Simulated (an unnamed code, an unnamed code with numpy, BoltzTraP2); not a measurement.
# CuI: band edges, effective masses and transport, part 3 of 3

How do electrons and holes move in CuI? Find the band edges, their curvature and the transport coefficients against doping.

unnamed code; DFT LDA, scalar-relativistic, plane waves, PAW.

So far, gap on the ground-state mesh (eV): step 2 (a first look on a coarse mesh) 0.858; step 3 (relaxation) 0.818; step 5 (tight relaxation) 0.817; step 9 (curvature at the band edges) 0.817.

## 10. Transport from the interpolated bands

Boltzmann transport with one relaxation time: doping only moves the chemical potential, and τ drops out of the Seebeck and Hall coefficients.

This step: DFT LDA, scalar-relativistic, plane waves, PAW (unnamed code with numpy post-processing).

This step gave:

| Quantity | Value |
| --- | --- |
| hole density-of-states mass at 300 K | 0.625 m_e, all valleys |
| electron density-of-states mass at 300 K | 0.287 m_e, all valleys; rough where light |
| gap used | 0.8172 eV |

Rigid bands, constant relaxation time; rows that the mesh does not resolve are left out. Transport, by row, the first 40 of 46 rows:

| T (K) | doping (cm^-3, + holes) | mu - E_VBM (eV) | S x (uV/K) | S y (uV/K) | S z (uV/K) | sigma/tau x (1/(Ω m s)) | sigma/tau y (1/(Ω m s)) | sigma/tau z (1/(Ω m s)) | kappa_e/tau x (W/(m K s)) | kappa_e/tau y (W/(m K s)) | kappa_e/tau z (W/(m K s)) | S² sigma/tau x (W/(m K² s)) | S² sigma/tau y (W/(m K² s)) | S² sigma/tau z (W/(m K² s)) | R_H, B along z (cm³/C) | Lorenz number (1e-8 V²/K²) | conductivity mass (m_e) | minority/majority carriers | mean S with tau ~ 1/DOS (uV/K) |
| --- | --- | --- | --- | --- | --- | --- | --- | --- | --- | --- | --- | --- | --- | --- | --- | --- | --- | --- | --- |
| 300 | -1.00e21 | 1.474 | -19.9 | -27.9 | -29.5 | 2.74e19 | 8.70e19 | 7.78e19 | 2.00e14 | 6.28e14 | 5.68e14 | 1.09e10 | 6.76e10 | 6.76e10 | -0.00582 | 2.42 | 0.44 | 2.10e-27 | -7.9 |
| 300 | -3.00e20 | 1.263 | -37 | -40.7 | -42.1 | 1.21e19 | 3.21e19 | 2.74e19 | 8.99e13 | 2.42e14 | 2.06e14 | 1.67e10 | 5.33e10 | 4.85e10 | -0.0207 | 2.5 | 0.354 | 2.50e-23 | 10.4 |
| 300 | -1.00e20 | 1.082 | -43.2 | -40.4 | -33.3 | 4.91e18 | 1.26e19 | 1.14e19 | 3.53e13 | 9.14e13 | 8.37e13 | 9.17e9 | 2.06e10 | 1.26e10 | -0.0631 | 2.43 | 0.293 | 8.30e-20 | -12.8 |
| 300 | -3.00e18 | 0.8179 | -252 | -239.2 | -231.9 | 1.29e17 | 4.21e17 | 4.92e17 | 7.78e11 | 2.39e12 | 2.62e12 | 8.17e9 | 2.41e10 | 2.64e10 | -2.1 | 1.85 | 0.244 | 7.50e-14 | -194 |
| 300 | -1.00e18 | 0.7848 | -343.2 | -329.8 | -322.8 | 4.23e16 | 1.41e17 | 1.66e17 | 2.52e11 | 7.82e11 | 8.62e11 | 4.99e9 | 1.53e10 | 1.73e10 | -6.28 | 1.81 | 0.242 | 8.10e-13 | -283.4 |
| 300 | -1.00e17 | 0.7231 | -540.1 | -526.4 | -519.4 | 4.21e15 | 1.41e16 | 1.67e16 | 2.49e10 | 7.75e10 | 8.56e10 | 1.23e9 | 3.91e9 | 4.49e9 | -62.7 | 1.79 | 0.242 | 8.80e-11 | -479.4 |
| 300 | 1.00e17 | 0.1245 | 631.9 | 637.2 | 628 | 9.00e14 | 4.74e15 | 1.64e16 | 5.00e9 | 2.74e10 | 8.71e10 | 3.59e8 | 1.92e9 | 6.45e9 | 62.8 | 1.81 | 0.384 | 8.90e-11 | 575 |
| 300 | 1.00e18 | 0.0644 | 434.2 | 439.5 | 430.2 | 8.98e15 | 4.73e16 | 1.63e17 | 5.00e10 | 2.74e11 | 8.72e11 | 1.69e9 | 9.14e9 | 3.02e10 | 6.28 | 1.82 | 0.385 | 8.70e-13 | 377.5 |
| 300 | 3.00e18 | 0.0347 | 341.1 | 346.3 | 337 | 2.68e16 | 1.42e17 | 4.87e17 | 1.50e11 | 8.25e11 | 2.62e12 | 3.12e9 | 1.70e10 | 5.53e10 | 2.09 | 1.83 | 0.387 | 9.20e-14 | 284.8 |
| 300 | 1.00e19 | -0.001 | 242.6 | 247.7 | 238.1 | 8.83e16 | 4.69e17 | 1.60e18 | 5.04e11 | 2.78e12 | 8.78e12 | 5.19e9 | 2.88e10 | 9.05e10 | 0.628 | 1.87 | 0.393 | 6.90e-15 | 187.7 |
| 300 | 3.00e19 | -0.0416 | 160.6 | 165.8 | 155.7 | 2.56e17 | 1.38e18 | 4.57e18 | 1.53e12 | 8.51e12 | 2.67e13 | 6.61e9 | 3.80e10 | 1.11e11 | 0.209 | 1.97 | 0.408 | 4.80e-16 | 109.6 |
| 300 | 1.00e20 | -0.1089 | 89.8 | 94.7 | 84.9 | 7.83e17 | 4.39e18 | 1.34e19 | 5.10e12 | 2.92e13 | 8.76e13 | 6.31e9 | 3.93e10 | 9.69e10 | 0.0627 | 2.18 | 0.454 | 1.10e-17 | 47.2 |
| 300 | 3.00e20 | -0.2128 | 47.9 | 54.3 | 49.1 | 2.00e18 | 1.20e19 | 3.29e19 | 1.37e13 | 8.50e13 | 2.32e14 | 4.60e9 | 3.54e10 | 7.92e10 | 0.0207 | 2.35 | 0.541 | 6.40e-20 | 18.4 |
| 300 | 1.00e21 | -0.3976 | 13.1 | 31.7 | 29.5 | 4.26e18 | 3.35e19 | 8.35e19 | 2.92e13 | 2.41e14 | 6.03e14 | 7.34e8 | 3.37e10 | 7.26e10 | 0.0058 | 2.4 | 0.697 | 1.50e-23 | 2.2 |
| 600 | -1.00e21 | 1.466 | -42.6 | -52.7 | -56.3 | 2.70e19 | 8.56e19 | 7.70e19 | 3.90e14 | 1.20e15 | 1.08e15 | 4.91e10 | 2.38e11 | 2.45e11 | -0.00587 | 2.35 | 0.446 | 1.90e-14 | -13.6 |
| 600 | -3.00e20 | 1.244 | -67.6 | -76.5 | -78 | 1.17e19 | 3.15e19 | 2.70e19 | 1.73e14 | 4.90e14 | 4.34e14 | 5.35e10 | 1.84e11 | 1.65e11 | -0.0209 | 2.6 | 0.361 | 4.70e-12 | 12.8 |
| 600 | -1.00e20 | 1.066 | -89.3 | -88.4 | -79.3 | 4.73e18 | 1.22e19 | 1.11e19 | 6.76e13 | 1.86e14 | 1.72e14 | 3.77e10 | 9.58e10 | 6.98e10 | -0.0632 | 2.53 | 0.301 | 4.50e-10 | -26.7 |
| 600 | -3.00e19 | 0.9164 | -157.3 | -147.9 | -135 | 1.44e18 | 3.97e18 | 4.03e18 | 1.82e13 | 5.10e13 | 4.91e13 | 3.55e10 | 8.68e10 | 7.34e10 | -0.21 | 2.09 | 0.269 | 2.70e-8 | -98.5 |
| 600 | -1.00e19 | 0.8289 | -240.6 | -228.2 | -215.4 | 4.66e17 | 1.35e18 | 1.44e18 | 5.66e12 | 1.61e13 | 1.58e13 | 2.70e10 | 7.04e10 | 6.67e10 | -0.63 | 1.92 | 0.26 | 4.40e-7 | -176.8 |
| 600 | -3.00e18 | 0.7553 | -340.2 | -326.7 | -314 | 1.38e17 | 4.08e17 | 4.42e17 | 1.65e12 | 4.71e12 | 4.65e12 | 1.59e10 | 4.36e10 | 4.36e10 | -2.1 | 1.86 | 0.257 | 6.00e-6 | -273.7 |
| 600 | -1.00e18 | 0.6952 | -433.6 | -419.8 | -407.1 | 4.57e16 | 1.36e17 | 1.49e17 | 5.44e11 | 1.56e12 | 1.55e12 | 8.59e9 | 2.40e10 | 2.46e10 | -6.29 | 1.85 | 0.256 | 5.80e-5 | -366.3 |
| 600 | -1.00e17 | 0.5749 | -629.2 | -613.6 | -594.9 | 4.59e15 | 1.38e16 | 1.51e16 | 6.35e10 | 2.07e11 | 3.08e11 | 1.82e9 | 5.18e9 | 5.34e9 | -62.3 | 2.89 | 0.254 | 0.0059 | -561.9 |
| 600 | 1.00e17 | 0.3094 | 669.5 | 706.9 | 713.9 | 8.20e14 | 4.50e15 | 1.40e16 | 5.96e10 | 2.07e11 | 3.16e11 | 3.68e8 | 2.25e9 | 7.12e9 | 53.3 | 5.04 | 0.441 | 0.0059 | 601 |
| 600 | 1.00e18 | 0.1903 | 530.6 | 541.3 | 527.4 | 7.88e15 | 4.39e16 | 1.38e17 | 8.79e10 | 5.32e11 | 1.51e12 | 2.22e9 | 1.29e10 | 3.83e10 | 6.31 | 1.87 | 0.446 | 5.90e-5 | 467.3 |
| 600 | 3.00e18 | 0.1327 | 437 | 447.4 | 433.4 | 2.36e16 | 1.32e17 | 4.12e17 | 2.49e11 | 1.56e12 | 4.47e12 | 4.50e9 | 2.64e10 | 7.74e10 | 2.1 | 1.84 | 0.447 | 6.50e-6 | 373.9 |
| 600 | 1.00e19 | 0.0677 | 335.1 | 345.6 | 331.5 | 7.80e16 | 4.37e17 | 1.36e18 | 8.25e11 | 5.18e12 | 1.49e13 | 8.76e9 | 5.22e10 | 1.50e11 | 0.631 | 1.86 | 0.451 | 5.50e-7 | 272.6 |
| 600 | 3.00e19 | 0.0032 | 245.2 | 255.9 | 242.1 | 2.29e17 | 1.30e18 | 3.98e18 | 2.46e12 | 1.56e13 | 4.47e13 | 1.38e10 | 8.49e10 | 2.33e11 | 0.21 | 1.9 | 0.461 | 5.30e-8 | 184.2 |
| 600 | 1.00e20 | -0.0835 | 155.7 | 167.5 | 154.7 | 7.18e17 | 4.18e18 | 1.22e19 | 8.00e12 | 5.24e13 | 1.47e14 | 1.74e10 | 1.17e11 | 2.93e11 | 0.063 | 2.02 | 0.494 | 3.00e-9 | 99.1 |
| 600 | 3.00e20 | -0.1967 | 88.8 | 104.7 | 95.3 | 1.86e18 | 1.16e19 | 3.14e19 | 2.17e13 | 1.54e14 | 4.19e14 | 1.47e10 | 1.27e11 | 2.85e11 | 0.0208 | 2.21 | 0.565 | 1.10e-10 | 42.6 |
| 600 | 1.00e21 | -0.3858 | 32.3 | 59.6 | 58.1 | 3.99e18 | 3.25e19 | 8.14e19 | 5.23e13 | 4.38e14 | 1.14e15 | 4.16e9 | 1.15e11 | 2.75e11 | 0.00594 | 2.3 | 0.717 | 8.60e-13 | 10.3 |
| 900 | -1.00e21 | 1.451 | -67.3 | -76.5 | -80.4 | 2.65e19 | 8.35e19 | 7.54e19 | 5.89e14 | 1.76e15 | 1.57e15 | 1.20e11 | 4.89e11 | 4.87e11 | -0.00594 | 2.35 | 0.456 | 6.20e-10 | -13.5 |
| 900 | -3.00e20 | 1.215 | -98.2 | -110.4 | -112.1 | 1.11e19 | 3.05e19 | 2.66e19 | 2.43e14 | 7.12e14 | 6.48e14 | 1.07e11 | 3.72e11 | 3.34e11 | -0.0211 | 2.61 | 0.372 | 4.30e-8 | -0.2 |
| 900 | -1.00e20 | 1.035 | -136.1 | -139.6 | -131.3 | 4.42e18 | 1.17e19 | 1.06e19 | 9.49e13 | 2.78e14 | 2.61e14 | 8.20e10 | 2.28e11 | 1.83e11 | -0.0637 | 2.64 | 0.316 | 1.30e-6 | -50 |
| 900 | -3.00e19 | 0.8788 | -211.9 | -207.1 | -193.5 | 1.39e18 | 3.78e18 | 3.68e18 | 2.75e13 | 8.10e13 | 7.73e13 | 6.22e10 | 1.62e11 | 1.38e11 | -0.212 | 2.34 | 0.287 | 3.30e-5 | -133.7 |
| 900 | -1.00e19 | 0.7712 | -298.2 | -290.4 | -275.5 | 4.62e17 | 1.29e18 | 1.29e18 | 8.92e12 | 2.64e13 | 2.58e13 | 4.11e10 | 1.09e11 | 9.82e10 | -0.633 | 2.23 | 0.278 | 4.00e-4 | -220 |
| 900 | -3.00e18 | 0.6698 | -397.8 | -387.9 | -369.3 | 1.39e17 | 3.91e17 | 3.99e17 | 2.80e12 | 8.78e12 | 1.03e13 | 2.20e10 | 5.89e10 | 5.45e10 | -2.09 | 2.61 | 0.274 | 0.0049 | -319.4 |
| 900 | -1.00e18 | 0.5852 | -481 | -462.7 | -417.2 | 4.83e16 | 1.37e17 | 1.44e17 | 1.40e12 | 5.61e12 | 1.06e13 | 1.12e10 | 2.94e10 | 2.50e10 | -5.93 | 5.95 | - | 0.042 | -404 |
| 900 | -1.00e17 | 0.4795 | -490.1 | -373.1 | -102.6 | 1.36e16 | 4.21e16 | 5.63e16 | 1.99e12 | 1.04e13 | 2.15e13 | 3.27e9 | 5.86e9 | 5.92e8 | -17.3 | 33.6 | - | 0.63 | -434.5 |
| 900 | 1.00e17 | 0.4437 | -388.4 | -186.8 | 157 | 9.70e15 | 3.32e16 | 5.50e16 | 2.61e12 | 1.28e13 | 2.20e13 | 1.46e9 | 1.16e9 | 1.35e9 | -18.5 | 42.4 | - | 0.63 | -358.8 |
| 900 | 1.00e18 | 0.3388 | 285.4 | 440.1 | 527.6 | 9.16e15 | 4.82e16 | 1.30e17 | 2.72e12 | 9.20e12 | 1.11e13 | 7.47e8 | 9.34e9 | 3.63e10 | 0.42 | 13.6 | - | 0.042 | 225.9 |

Mean of the diagonal. Seebeck coefficient against p-type doping:

| p-type doping (cm^-3) | 300 K (μV/K) | 600 K (μV/K) | 900 K (μV/K) |
| --- | --- | --- | --- |
| 1.0e17 | 632 | 697 | -139 |
| 1.0e18 | 435 | 533 | 418 |
| 3.0e18 | 342 | 439 | 475 |
| 1.0e19 | 243 | 337 | 395 |
| 3.0e19 | 161 | 248 | 305 |
| 1.0e20 | 89.8 | 159 | 211 |
| 3.0e20 | 50.4 | 96.3 | 137 |
| 1.0e21 | 24.8 | 50 | 77.5 |

The density of states has structure finer than the step of the table below, so its rows give means over 0.2 eV, whole bins alone (the curve runs from -1.5 to 2.3 eV). Peaks (eV: height): -1.48: 5.56, -1.28: 6.49, 2.22: 3.69.

The density of states by energy, zero at the valence-band maximum; means over each step:

| energy (eV) | density of states (states/eV/cell) |
| --- | --- |
| -1.4 | 5.22 |
| -1.2 | 3.76 |
| -1.0 | 1.74 |
| -0.8 | 1.59 |
| -0.6 | 0.945 |
| -0.4 | 0.539 |
| -0.2 | 0.230 |
| 0.0 | 0.0380 |
| 0.2 | 0 |
| 0.4 | 0 |
| 0.6 | 0 |
| 0.8 | 0.00795 |
| 1.0 | 0.0455 |
| 1.2 | 0.128 |
| 1.4 | 0.366 |
| 1.6 | 0.581 |
| 1.8 | 0.942 |
| 2.0 | 2.07 |
| 2.2 | 3.28 |

The hot, lightly doped rows show conduction by both carriers. Its onset is set by the gap, which a semilocal level does not get right.

Settings: bands on 12×12×14 points, 2049 star functions (5 a point), sums on 63×63×72; no shift of the gap.

The thermal density-of-states mass of electrons, 0.29 mₑ, agrees with 0.28 mₑ from the curvature and the valley count.

## 11. BoltzTraP2

A public code on the same bands checks the own sums.

This step: DFT LDA, scalar-relativistic, plane waves, PAW; rigid bands, constant relaxation time (BoltzTraP2 26.3.1).

The run is started by

```sh
$ btp2 -vv -n 2 interpolate -m 3 -e -0.1 -E 0.1 boltztrap.boltztrap
$ btp2 -vv -n 2 integrate interpolation.bt2 300:801:250
```

Numbers of over 12 decimals in the logs are rounded to 6 here.

Log:

```text
[... loader messages cut ...]
INFO    │ successfully loaded a VASP calculation
INFO    │ Fermi energy: 0.374177
INFO    │ Number of independent second-order linear response tensors: 3
INFO    │ Nvalence (before BANDANA) = 72.0
INFO    │ BANDANA output
INFO    │ 30 0.264239 0.278304 True
INFO    │ 31 0.270162 0.279719 True
INFO    │ 32 0.276292 0.298205 True
INFO    │ 33 0.277569 0.315087 True
INFO    │ 34 0.285956 0.336320 True
INFO    │ 35 0.287567 0.359161 True
INFO    │ 36 0.389193 0.516580 True
INFO    │ 37 0.403856 0.516580 True
INFO    │ 38 0.430548 0.554523 True
INFO    │ Nvalence (after BANDANA chops off low and high lying bands) = 12.0
INFO    │ there are 344 irreducible k points in the input
INFO    │ 1032 irreducible k points have been requested
INFO    │ 8 unique rotations
INFO    │ 8256 total k points in the sphere
INFO    │ 1187 irreducible k points have been generated
INFO    │ the interpolation took 0.0971 s
INFO    │ about to save the results to <dir>
INFO    │ saving the results took 0.0347 s
INFO    │ successfully loaded a BT2 calculation
INFO    │ Fermi energy: 0.374177
INFO    │ sucessfully loaded interpolation.bt2
INFO    │ rebuilding the bands took 0.0998 s
INFO    │ computing the DOS took 0.0339 s
INFO    │ smoothing the DOS took 0.000361 s
INFO    │ Temperatures: [300. 550. 800.]
INFO    │ Fermi level from DFT: 0.374177
INFO    │ Refined Fermi level: 0.374232
INFO    │ Intrinsic chemical potential for each T: [0.37423176 0.37423176 0.37423176]
INFO    │ Chemical potentials: [0.28767516 0.28814944 0.28862373 0.28909801 0.28957229 0.29004657
INFO    │  ...
INFO    │ computing the FD moments took 0.0742 s
INFO    │ trace output file: interpolation.trace
INFO    │ conductivity/seebeck output file: interpolation.condtens
INFO    │ Hall coefficient output file: interpolation.halltens
INFO    │ JSON output file: interpolation.btj
```

Elapsed: 2.1 s, on 2 threads of AMD EPYC 9R45, shared host; peak memory 0.92 GiB; 2.2 s of CPU time.

Resolved: 1.6 or more steps of the interpolation mesh to the thermal or Fermi wavevector, and some 400 points in the thermal shell; interpolated between the rows of .condtens and .halltens to the stated doping. Transport, by row:

| T (K) | doping (cm^-3, + holes) | mu - E_VBM (eV) | S x (uV/K) | S y (uV/K) | S z (uV/K) | sigma/tau x (1/(Ω m s)) | sigma/tau y (1/(Ω m s)) | sigma/tau z (1/(Ω m s)) | kappa_e/tau x (W/(m K s)) | kappa_e/tau y (W/(m K s)) | kappa_e/tau z (W/(m K s)) | R_H xyz, B along z (cm³/C) | resolved by the mesh |
| --- | --- | --- | --- | --- | --- | --- | --- | --- | --- | --- | --- | --- | --- |
| 300 | -1.00e21 | 1.475 | -21.3 | -38.1 | -38.6 | 2.74e19 | 8.28e19 | 8.65e19 | 2.00e14 | 6.48e14 | 5.41e14 | -0.00609 | no |
| 300 | -3.00e20 | 1.266 | -57.3 | -42.9 | -44.2 | 1.24e19 | 3.36e19 | 3.35e19 | 8.29e13 | 2.29e14 | 1.64e14 | -0.0193 | no |
| 300 | -1.00e20 | 1.085 | -69.3 | -57.1 | -47.3 | 6.07e18 | 1.41e19 | 1.45e19 | 2.61e13 | 7.87e13 | 6.26e13 | -0.0551 | no |
| 300 | -3.00e19 | 0.9332 | -80.1 | -72.6 | -34.7 | 1.62e18 | 4.38e18 | 4.50e18 | 8.04e12 | 2.45e13 | 2.84e13 | -0.198 | no |
| 300 | -1.00e19 | 0.8684 | -180.5 | -166.2 | -163 | 4.60e17 | 1.39e18 | 1.93e18 | 2.89e12 | 8.50e12 | 4.55e12 | -0.626 | no |
| 300 | -1.00e18 | 0.7851 | -318.9 | -339 | -429.1 | 4.67e16 | 1.30e17 | 1.09e17 | 3.50e11 | 7.80e11 | 2.07e11 | -6.9 | no |
| 300 | 1.00e18 | 0.0667 | 416.9 | 422.5 | 545.6 | 8.80e15 | 4.57e16 | 9.57e16 | 5.80e10 | 3.17e11 | 1.86e11 | 6.62 | no |
| 300 | 1.00e19 | -8.00e-4 | 232.3 | 238.6 | 322.3 | 8.61e16 | 4.51e17 | 1.23e18 | 5.90e11 | 3.22e12 | 2.50e12 | 0.662 | no |
| 300 | 3.00e19 | -0.0441 | 162.8 | 169.7 | 186 | 2.54e17 | 1.36e18 | 5.22e18 | 1.66e12 | 9.16e12 | 1.22e13 | 0.214 | no |
| 300 | 1.00e20 | -0.1086 | 95.3 | 99.8 | 40.9 | 7.82e17 | 4.40e18 | 1.49e19 | 4.91e12 | 2.74e13 | 8.05e13 | 0.0619 | no |
| 300 | 3.00e20 | -0.2163 | 44.9 | 52.8 | 108.8 | 2.01e18 | 1.18e19 | 3.17e19 | 1.46e13 | 9.10e13 | 1.96e14 | 0.0211 | no |
| 300 | 1.00e21 | -0.4 | 13.8 | 28.8 | 76.6 | 4.22e18 | 3.38e19 | 7.31e19 | 3.01e13 | 2.46e14 | 6.02e14 | 0.00577 | no |
| 550 | -1.00e21 | 1.468 | -39.5 | -50 | -54.9 | 2.71e19 | 8.50e19 | 8.04e19 | 3.60e14 | 1.12e15 | 9.39e14 | -0.00592 | no |
| 550 | -3.00e20 | 1.249 | -70.9 | -75.3 | -74.8 | 1.16e19 | 3.16e19 | 2.79e19 | 1.57e14 | 4.42e14 | 3.73e14 | -0.0207 | no |
| 550 | -1.00e20 | 1.07 | -84.9 | -81 | -74.9 | 5.02e18 | 1.26e19 | 1.17e19 | 5.69e13 | 1.63e14 | 1.42e14 | -0.0616 | no |
| 550 | -3.00e19 | 0.9202 | -141 | -134.8 | -114.2 | 1.48e18 | 4.05e18 | 4.09e18 | 1.73e13 | 4.63e13 | 4.90e13 | -0.208 | no |
| 550 | -1.00e19 | 0.8375 | -228.1 | -220.1 | -204.2 | 4.88e17 | 1.38e18 | 1.54e18 | 5.17e12 | 1.40e13 | 1.26e13 | -0.621 | no |
| 550 | -1.00e18 | 0.7128 | -417.3 | -413.4 | -415.3 | 4.80e16 | 1.36e17 | 1.46e17 | 5.27e11 | 1.36e12 | 1.01e12 | -6.37 | no |
| 550 | 1.00e18 | 0.1673 | 517 | 527 | 534.1 | 8.01e15 | 4.39e16 | 1.32e17 | 8.38e10 | 5.00e11 | 1.00e12 | 6.42 | no |
| 550 | 1.00e19 | 0.0539 | 322.7 | 332.7 | 331.6 | 7.94e16 | 4.38e17 | 1.36e18 | 8.17e11 | 4.93e12 | 1.07e13 | 0.64 | no |
| 550 | 3.00e19 | -0.0069 | 235.4 | 245.4 | 230.9 | 2.34e17 | 1.30e18 | 4.20e18 | 2.38e12 | 1.45e13 | 3.63e13 | 0.212 | no |
| 550 | 1.00e20 | -0.0896 | 147.8 | 157.9 | 132.7 | 7.34e17 | 4.23e18 | 1.26e19 | 7.51e12 | 4.79e13 | 1.51e14 | 0.0625 | no |
| 550 | 3.00e20 | -0.2014 | 81.5 | 97 | 101.7 | 1.90e18 | 1.17e19 | 3.17e19 | 2.11e13 | 1.47e14 | 3.60e14 | 0.0208 | no |
| 550 | 1.00e21 | -0.3888 | 28.8 | 54.2 | 65.5 | 4.05e18 | 3.28e19 | 7.94e19 | 4.86e13 | 4.13e14 | 1.07e15 | 0.00588 | no |
| 800 | -1.00e21 | 1.457 | -59.1 | -68.6 | -72.7 | 2.67e19 | 8.41e19 | 7.71e19 | 5.24e14 | 1.58e15 | 1.38e15 | -0.00593 | no |
| 800 | -3.00e20 | 1.226 | -89.8 | -101.1 | -101.2 | 1.12e19 | 3.07e19 | 2.68e19 | 2.22e14 | 6.40e14 | 5.79e14 | -0.021 | no |
| 800 | -1.00e20 | 1.047 | -120.1 | -122.1 | -115.6 | 4.61e18 | 1.19e19 | 1.09e19 | 8.51e13 | 2.47e14 | 2.27e14 | -0.0633 | no |
| 800 | -3.00e19 | 0.8934 | -191.8 | -186.6 | -171.3 | 1.44e18 | 3.87e18 | 3.80e18 | 2.50e13 | 7.05e13 | 6.95e13 | -0.21 | no |
| 800 | -1.00e19 | 0.7932 | -277.3 | -270.9 | -255.1 | 4.81e17 | 1.32e18 | 1.36e18 | 7.96e12 | 2.23e13 | 2.13e13 | -0.628 | no |
| 800 | -1.00e18 | 0.6232 | -468.8 | -460.9 | -442.7 | 4.84e16 | 1.34e17 | 1.40e17 | 8.84e11 | 2.73e12 | 3.58e12 | -6.24 | no |
| 800 | 1.00e18 | 0.2882 | 496.9 | 550 | 563 | 7.62e15 | 4.30e16 | 1.25e17 | 7.18e11 | 2.45e12 | 3.54e12 | 4.9 | yes |
| 800 | 1.00e19 | 0.1271 | 373.3 | 389.9 | 377.9 | 7.13e16 | 4.15e17 | 1.23e18 | 1.01e12 | 6.74e12 | 1.76e13 | 0.637 | yes |
| 800 | 3.00e19 | 0.0452 | 282.6 | 299.1 | 284.2 | 2.10e17 | 1.23e18 | 3.66e18 | 2.83e12 | 1.96e13 | 5.39e13 | 0.212 | yes |
| 800 | 1.00e20 | -0.0574 | 188 | 205.7 | 190.2 | 6.65e17 | 4.01e18 | 1.14e19 | 9.06e12 | 6.48e13 | 1.88e14 | 0.0633 | yes |
| 800 | 3.00e20 | -0.1801 | 112.2 | 134.2 | 128 | 1.74e18 | 1.12e19 | 3.01e19 | 2.54e13 | 1.89e14 | 5.06e14 | 0.021 | no |
| 800 | 1.00e21 | -0.374 | 51.5 | 76 | 78.3 | 3.83e18 | 3.16e19 | 7.90e19 | 7.12e13 | 5.33e14 | 1.45e15 | 0.0061 | yes |

## 12. What came out

```yaml
gap: 0.817 eV, direct
valence_band_maximum: Γ
conduction_band_minimum: Γ
electron_masses_m: 0.139, 0.184, 0.84
hole_masses_m: 0.131, 0.539, 2.61
seebeck_coefficient_at_300_k_p_type_1e19_cm_minus3_x_y_z: 243, 248, 238 µV/K
```

CuI has a direct gap of 0.82 eV at this level, from Γ to Γ, with conductivity masses of 0.22 mₑ (from the curvature) for electrons and 0.30 mₑ for holes. The conduction valley is strongly anisotropic: its heaviest mass is 6.0 times its lightest. At 1e20 cm⁻³ and 300 K the power factor over τ is larger for holes, by a factor of 3.4; equal relaxation times are assumed, which favours heavy bands. At low doping and high temperature, carriers excited across this gap cut the Seebeck coefficient and raise the Lorenz number. Between 1e17 and 1e18 cm⁻³ the Seebeck coefficient of holes falls by 198 µV/K, the (k/e) ln 10 = 198 µV/K a decade of a non-degenerate gas. The Lorenz number goes from 1.81 there (1.86 for one parabolic band at constant τ) to 2.40 at 1e21 cm⁻³, near the degenerate limit of 2.44, in 1e-8 V²/K². Semilocal functionals usually give gaps that are too small, and light masses that are too light along with them. Spin–orbit coupling is left out, which can shift and split bands of the heavier elements. A zone-centre mode is imaginary: this structure is unstable and would distort. Principal masses come from a fit over all directions and scatter against single directions by up to about 15 % where the bands are not parabolic.

[Launcher and loader lines and one remark on files are left out of these logs.]

[Logs are printed without paths, hosts, clocks, repeated set-up lines and the standing remarks that a program may print on its own settings, such as how far it seeks lower states.]

[Hosts, paths, dates, database ids (printed as entryN), source tags and the programs' standing remarks are cut or masked in the printed files.]
